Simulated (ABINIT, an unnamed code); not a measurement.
# A GW run on Cs2SnBr6 (Fm-3m) in ABINIT, with inputs changed

Aim: change inputs of a GW run on Cs2SnBr6 (Fm-3m) and see what moves.

Method: LDA and many-body steps on it, plane waves, in ABINIT 10.8.3.

## Step 1: The starting structure

It takes space group Fm-3m (No. 225, cubic). Conventional cell: a = 10.986 Å, b = 10.986 Å, c = 10.986 Å, α = 90.00°, β = 90.00°, γ = 90.00°. Nearest to Cs lie 12 Br at 3.89 Å. Nearest to Sn lie 6 Br at 2.63 Å. Nearest to Br lie 1 Sn at 2.63 Å and 4 Cs at 3.89 Å. Farther neighbours and most contacts between anions are not listed.

The cell and positions are those that the Materials Project relaxed with its own functionals (PBE, PBE+U or r2SCAN), kept fixed. Spin-orbit coupling is left out unless a step names it.

## Step 2: Screening, 2×2×2 mesh, 172 bands, screening to 141.5 eV

This step: ABINIT 10.8.3; RPA screening on LDA, plane waves, norm-conserving pseudopotentials.

The RPA dielectric matrix is built and inverted for each q.

Contents of run.abi:

```
acell 3*1.0 Angstrom
rprim 
  -0.000000000000 5.493141607300 5.493141607300
  5.493141607300 0.000000000000 5.493141607300
  5.493141607300 5.493141607300 0.000000000000
ntypat 3
znucl 55 50 35
natom 9
typat 1 1 2 3 3 3 3 3 3
xred 
  0.750000000000 0.750000000000 0.750000000000
  0.250000000000 0.250000000000 0.250000000000
  0.000000000000 0.000000000000 0.000000000000
  0.239351610000 0.239351610000 0.760648390000
  0.760648390000 0.760648390000 0.239351610000
  0.760648390000 0.239351610000 0.239351610000
  0.239351610000 0.760648390000 0.239351610000
  0.239351610000 0.760648390000 0.760648390000
  0.760648390000 0.239351610000 0.760648390000
pp_dirpath "pseudos"
pseudos "Cs.upf, Sn.upf, Br.upf"
ecut 38
ngkpt 2 2 2
nshiftk 1
shiftk 0 0 0
kptopt 1
chksymbreak 0
istwfk *1
occopt 1
irdwfk 1
optdriver 3
nband 172
ecuteps 5.2
inclvkb 2
awtr 1
symchi 1
indata_prefix "in"
outdata_prefix "out"
tmpdata_prefix "tmp"
```

Launch:

```console
$ OMP_NUM_THREADS=1 mpirun -n 8 abinit run.abi > log
```

The program printed:

```text
.Version 10.8.3 of ABINIT. v10.8.2 released Aug 2026.

 Symmetries : space group Fm -3 m (#225); Bravais cF (face-center cubic)
[... echo of the input left out ...]
== DATASET  1 ==================================================================
-   mpi_nproc: 8, omp_nthreads: 1 (-1 if OMP is not activated)

--- !DatasetInfo
iteration_state: {dtset: 1, }
dimensions: {natom: 9, nkpt: 3, mband: 172, nsppol: 1, nspinor: 1, nspden: 1, mpw: 25101, }
cutoff_energies: {ecut:  38.0, pawecutdg:  -1.0, }
electrons: {nelect:   1.42000000E+02, charge:   0.00000000E+00, occopt:   1.00000000E+00, tsmear:   1.00000000E-02, }

 SCREENING: Calculation of the susceptibility and dielectric matrices

 Based on a program developped by R.W. Godby, V. Olevano, G. Onida, and L. Reining.
 Incorporated in ABINIT by V. Olevano, G.-M. Rignanese, and M. Torrent.
.Using double precision arithmetic ; gwpc =  8

[... cell and pseudopotentials left out ...]
--------------------------------------------------------------------------------

 ==== K-mesh for the wavefunctions ====
 Number of points in the irreducible wedge :     3
[... list of points left out ...]
 Together with 48 symmetry operations and time-reversal symmetry
 yields     8 points in the full Brillouin Zone.

 ==== Q-mesh for the screening function ====
 Number of points in the irreducible wedge :     3
[... list of points left out ...]
 Together with 48 symmetry operations and time-reversal symmetry
 yields     8 points in the full Brillouin Zone.

 setmesh: FFT mesh size selected  =    60x   60x   60
          total number of points  =       216000

 vcoul_init : cutoff-mode = AUXILIARY_FUNCTION
 q-points for optical limit:   1
     1)      0.000010    0.000020    0.000030

- screening: taking advantage of time-reversal symmetry
- Maximum band index for partially occupied states nbvw = 71
- Remaining bands to be divided among processors   nbcw = 101
- Number of bands treated by each node ~12

 Number of electrons calculated from density =  142.0000; Expected =  142.0000
 average of density, n =  0.063475
 r_s =    1.5551
 omega_plasma =   24.3027 [eV]

 calculating chi0 at frequencies [eV] :
  1    0.000000E+00    0.000000E+00
  2    0.000000E+00    2.430274E+01

--------------------------------------------------------------------------------
  q-point number  1        q = ( 0.000000, 0.000000, 0.000000) [r.l.u.]
--------------------------------------------------------------------------------
[... chi0 elements left out ...]
 For q-point:  0.000010 0.000020 0.000030
  dielectric constant =   3.8927
  dielectric constant without local fields =   4.8373

  Average fulfillment of the sum rule on Im[epsilon] for q-point    1 :     30.75  [%]
[... wings left out ...]
  q-point number  2        q = ( 0.500000, 0.000000, 0.000000) [r.l.u.]
--------------------------------------------------------------------------------
[... chi0 elements left out ...]
  Average fulfillment of the sum rule on Im[epsilon] for q-point    2 :     34.98  [%]

 [... 1 further q-points ...]
```

Run time: 2.4 min. Hardware: 8 MPI ranks of Arm Neoverse V2, shared host; peak memory 13 GiB.

Numbers from this step:

| Item | Value |
| --- | --- |
| ε∞ with local fields, on this mesh, along the program's q direction | 3.893 |
| the same without local fields | 4.837 |
| plasma frequency | 24.30 eV |
| plane waves in the screening matrix | 1243 |

Local fields lower ε∞ by 20 %. On a Γ-centred mesh this coarse the value itself is usually too large, while a short band sum pulls it down.

## Step 3: Base

The self-energy is evaluated for the states that the input lists, and the levels follow from it, in one-shot runs by the linearised quasiparticle equation.

This step: G0W0 on LDA, plane waves, norm-conserving pseudopotentials.

run.abi, as its differences from that of step 2:

```diff
@@ -30,8 +30,15 @@
 irdwfk 1
-optdriver 3
+optdriver 4
 nband 172
+gwcalctyp 0
+ecutsigx 38
+symsigma 1
+nkptgw 1
+kptgw 
+  0.0000000000 0.0000000000 0.0000000000
+bdgw 
+  69 73
 ecuteps 5.2
-inclvkb 2
-awtr 1
-symchi 1
+irdscr 1
+ppmodel 1
 indata_prefix "in"
```

The program printed:

```text
.Version 10.8.3 of ABINIT. v10.8.2 released Aug 2026.

 Symmetries : space group Fm -3 m (#225); Bravais cF (face-center cubic)
[... echo of the input left out ...]
== DATASET  1 ==================================================================
-   mpi_nproc: 8, omp_nthreads: 1 (-1 if OMP is not activated)

--- !DatasetInfo
iteration_state: {dtset: 1, }
dimensions: {natom: 9, nkpt: 3, mband: 172, nsppol: 1, nspinor: 1, nspden: 1, mpw: 25101, }
cutoff_energies: {ecut:  38.0, pawecutdg:  -1.0, }
electrons: {nelect:   1.42000000E+02, charge:   0.00000000E+00, occopt:   1.00000000E+00, tsmear:   1.00000000E-02, }

 SIGMA: Calculation of the GW corrections

 Based on a program developped by R.W. Godby, V. Olevano, G. Onida, and L. Reining.
 Incorporated in ABINIT by V. Olevano, G.-M. Rignanese, and M. Torrent.
.Using double precision arithmetic ; gwpc =  8

[... cell and pseudopotentials left out ...]
--------------------------------------------------------------------------------

 ==== K-mesh for the wavefunctions ====
 Number of points in the irreducible wedge :     3
[... list of points left out ...]
 Together with 48 symmetry operations and time-reversal symmetry
 yields     8 points in the full Brillouin Zone.

 ==== Q-mesh for screening function ====
 Number of points in the irreducible wedge :     3
[... list of points left out ...]
 Together with 48 symmetry operations and time-reversal symmetry
 yields     8 points in the full Brillouin Zone.

 vcoul_init : cutoff-mode = AUXILIARY_FUNCTION
 q-points for optical limit:   1
     1)      0.000010    0.000020    0.000030
 setmesh: FFT mesh size selected  =    81x   81x   81
          total number of points  =       531441

 Number of electrons calculated from density =  142.0000; Expected =  142.0000
 average of density, n =  0.063475
 r_s =    1.5551
 omega_plasma =   24.3027 [eV]

 === KS Band Gaps ===
  >>>> For spin  1
   Minimum direct gap =   1.2163 [eV], located at k-point      :   0.0000  0.0000  0.0000
   Fundamental gap    =   1.2163 [eV], Top of valence bands at :   0.0000  0.0000  0.0000
                                       Bottom of conduction at :   0.0000  0.0000  0.0000
 SIGMA fundamental parameters:
 PLASMON POLE MODEL  1
 number of plane-waves for SigmaX                25101
 number of plane-waves for SigmaC and W           1243
 number of plane-waves for wavefunctions         25101
 number of bands                                   172
 number of independent spin polarizations            1
 number of spinorial components                      1
 number of k-points in IBZ                           3
 number of q-points in IBZ                           3
 number of symmetry operations                      48
 number of k-points in BZ                            8
 number of q-points in BZ                            8
 number of frequencies for dSigma/dE                 9
 frequency step for dSigma/dE [eV]                0.25
 number of omega for Sigma on real axis              0
 max omega for Sigma on real axis  [eV]           0.00
 zcut for avoiding poles [eV]                     0.10

 EPSILON^-1 parameters (SCR file):
 dimension of the eps^-1 matrix on file           1243
 dimension of the eps^-1 matrix used              1243
 number of plane-waves for wavefunctions         25101
 number of bands                                   172
 number of q-points in IBZ                           3
 number of frequencies                               2
 number of real frequencies                          1
 number of imag frequencies                          1

 matrix elements of self-energy operator (all in [eV])

 Perturbative Calculation

--- !SelfEnergy_ee
iteration_state: {dtset: 1, }
kpoint     : [   0.000,    0.000,    0.000, ]
spin       : 1
KS_gap     :    1.216
QP_gap     :    3.866
Delta_QP_KS:    2.649
data: !SigmaeeData |
     Band     E0 <VxcDFT>   SigX SigC(E0)      Z dSigC/dE  Sig(E)    E-E0       E
       69   0.544 -15.192 -19.819   3.088   0.809  -0.237 -16.437  -1.245  -0.701
       70   0.544 -15.192 -19.819   3.088   0.809  -0.237 -16.437  -1.245  -0.701
       71   0.544 -15.192 -19.819   3.088   0.809  -0.237 -16.437  -1.245  -0.701
       72   1.760 -13.615 -10.647  -1.273   0.829  -0.207 -12.210   1.404   3.164
       73   5.231  -8.087  -3.844  -2.672   0.861  -0.161  -6.734   1.353   6.584

== END DATASET(S) ==============================================================
================================================================================

 -outvars: echo values of variables after computation  --------
           etotal      0.0000000000E+00
            nband         172
             nkpt           3
          spgroup         225
 [... the other variables as echoed above ...]

 Calculation completed.
```

The job ended after 27 s (8 MPI ranks; peak memory 6.8 GiB).

This step gave:

```yaml
g0w0_gap_on_the_points_computed: 3.865 eV
starting_gap_on_the_mesh: 1.216 eV
k_of_the_valence_top: 0, 0, 0
k_of_the_conduction_bottom: 0, 0, 0
z_at_the_valence_top: 0.809
z_at_the_conduction_bottom: 0.829
least_direct_g0w0_gap_on_the_computed_points: 3.865 eV
```

The gap on the mesh goes from 1.22 eV to 3.87 eV, a correction of +2.65 eV.

## Step 4: Exchange cutoff

run.abi, as its differences from that of step 3:

```diff
@@ -33,3 +33,3 @@
 gwcalctyp 0
-ecutsigx 38
+ecutsigx 76
 symsigma 1
```

The program printed:

```text
.Version 10.8.3 of ABINIT. v10.8.2 released Aug 2026.

 Symmetries : space group Fm -3 m (#225); Bravais cF (face-center cubic)
[... echo of the input left out ...]
== DATASET  1 ==================================================================
-   mpi_nproc: 8, omp_nthreads: 1 (-1 if OMP is not activated)

--- !DatasetInfo
iteration_state: {dtset: 1, }
dimensions: {natom: 9, nkpt: 3, mband: 172, nsppol: 1, nspinor: 1, nspden: 1, mpw: 25101, }
cutoff_energies: {ecut:  38.0, pawecutdg:  -1.0, }
electrons: {nelect:   1.42000000E+02, charge:   0.00000000E+00, occopt:   1.00000000E+00, tsmear:   1.00000000E-02, }

 SIGMA: Calculation of the GW corrections

 Based on a program developped by R.W. Godby, V. Olevano, G. Onida, and L. Reining.
 Incorporated in ABINIT by V. Olevano, G.-M. Rignanese, and M. Torrent.
.Using double precision arithmetic ; gwpc =  8

[... cell and pseudopotentials left out ...]
--------------------------------------------------------------------------------

 ==== K-mesh for the wavefunctions ====
 Number of points in the irreducible wedge :     3
[... list of points left out ...]
 Together with 48 symmetry operations and time-reversal symmetry
 yields     8 points in the full Brillouin Zone.

 ==== Q-mesh for screening function ====
 Number of points in the irreducible wedge :     3
[... list of points left out ...]
 Together with 48 symmetry operations and time-reversal symmetry
 yields     8 points in the full Brillouin Zone.

 vcoul_init : cutoff-mode = AUXILIARY_FUNCTION
 q-points for optical limit:   1
     1)      0.000010    0.000020    0.000030
 setmesh: FFT mesh size selected  =   100x  100x  100
          total number of points  =      1000000

 Number of electrons calculated from density =  142.0000; Expected =  142.0000
[...]
number of q-points in IBZ                           3
 number of symmetry operations                      48
 number of k-points in BZ                            8
 number of q-points in BZ                            8
 number of frequencies for dSigma/dE                 9
 frequency step for dSigma/dE [eV]                0.25
 number of omega for Sigma on real axis              0
 max omega for Sigma on real axis  [eV]           0.00
 zcut for avoiding poles [eV]                     0.10

 EPSILON^-1 parameters (SCR file):
 dimension of the eps^-1 matrix on file           1243
 dimension of the eps^-1 matrix used              1243
 number of plane-waves for wavefunctions         25101
 number of bands                                   172
 number of q-points in IBZ                           3
 number of frequencies                               2
 number of real frequencies                          1
 number of imag frequencies                          1

 matrix elements of self-energy operator (all in [eV])

 Perturbative Calculation

--- !SelfEnergy_ee
iteration_state: {dtset: 1, }
kpoint     : [   0.000,    0.000,    0.000, ]
spin       : 1
KS_gap     :    1.216
QP_gap     :    3.864
Delta_QP_KS:    2.648
data: !SigmaeeData |
     Band     E0 <VxcDFT>   SigX SigC(E0)      Z dSigC/dE  Sig(E)    E-E0       E
       69   0.544 -15.192 -19.819   3.088   0.809  -0.237 -16.437  -1.245  -0.701
       70   0.544 -15.192 -19.819   3.088   0.809  -0.237 -16.437  -1.245  -0.701
       71   0.544 -15.192 -19.819   3.088   0.809  -0.237 -16.437  -1.245  -0.701
       72   1.760 -13.615 -10.648  -1.273   0.829  -0.207 -12.212   1.403   3.163
       73   5.231  -8.087  -3.845  -2.672   0.861  -0.161  -6.735   1.352   6.583

== END DATASET(S) ==============================================================
================================================================================

 -outvars: echo values of variables after computation  --------
           etotal      0.0000000000E+00
            nband         172
             nkpt           3
          spgroup         225
 [... the other variables as echoed above ...]

 Calculation completed.
```

Elapsed: 33 s, on 8 MPI ranks; peak memory 12 GiB.

Numbers from this step:

| Quantity | Value |
| --- | --- |
| G0W0 gap on the points computed | 3.864 eV |
| starting gap on the mesh | 1.216 eV |
| k of the valence top | 0, 0, 0 |
| k of the conduction bottom | 0, 0, 0 |
| Z at the valence top | 0.809 |
| Z at the conduction bottom | 0.829 |
| least direct G0W0 gap on the computed points | 3.864 eV |

## Step 5: The runs together

Times are wall times on 8 MPI ranks of Arm Neoverse V2, shared host, good to a factor of about two. A run's time includes the screening step that it read.

| run | mesh | bands | screening cutoff (eV) | DFT gap (eV) | gap on the mesh (eV) | direct (eV) | ε∞ used | time |
| --- | --- | --- | --- | --- | --- | --- | --- | --- |
| base | 2×2×2 | 172 | 141.5 | 1.216 | 3.865 | 3.865 | 3.89 | 2.9 min |
| exchange cutoff | 2×2×2 | 172 | 141.5 | 1.216 | 3.864 | 3.864 | 3.89 | 3 min |

## Step 6: Results

* base: 3.865 eV
* exchange cutoff: 3.864 eV
* known limits: not at the basis limit; no spin-orbit coupling; coarse k mesh

What this shows: Exchange cutoff: −0.001 eV against base (keys changed: ecutsigx). Bands and cutoff are finite, so the gap is not at the basis limit. The miss can reach some tenths of an eV and take either sign; the mesh is an error of its own. In the G0W0 runs levels were corrected at 1 k point alone, so a gap called «on the mesh» is the least over those, and an edge elsewhere would be missed. The 2×2×2 mesh is coarse for this cell, which bears on the long-range parts of exchange and screening. The many-body steps are scalar-relativistic: spin-orbit coupling is not in them.

[Paths, hosts, dates, memory and timing lines, banners, echoed tables and standing remarks are left out of the program output.]

[Logs are printed without paths, hosts, clocks, repeated set-up lines and the standing remarks that a program may print on its own settings, such as how far it seeks lower states.]

[Runs of the session that timed out or met a known fault of the program may be left out.]

[Hosts, paths, dates, database ids (printed as entryN), source tags and the programs' standing remarks are cut or masked in the printed files.]

[G0W0 gaps are taken among the corrected bands and points alone; a level outside them can change the order at an edge.]

[Where the unnamed code stands beside ABINIT at settings called matched, ABINIT's density can come from a denser mesh and the files from another edition; pairs whose starting gaps differed by over 0.03 eV were left out, so agreement reads better than it is.]
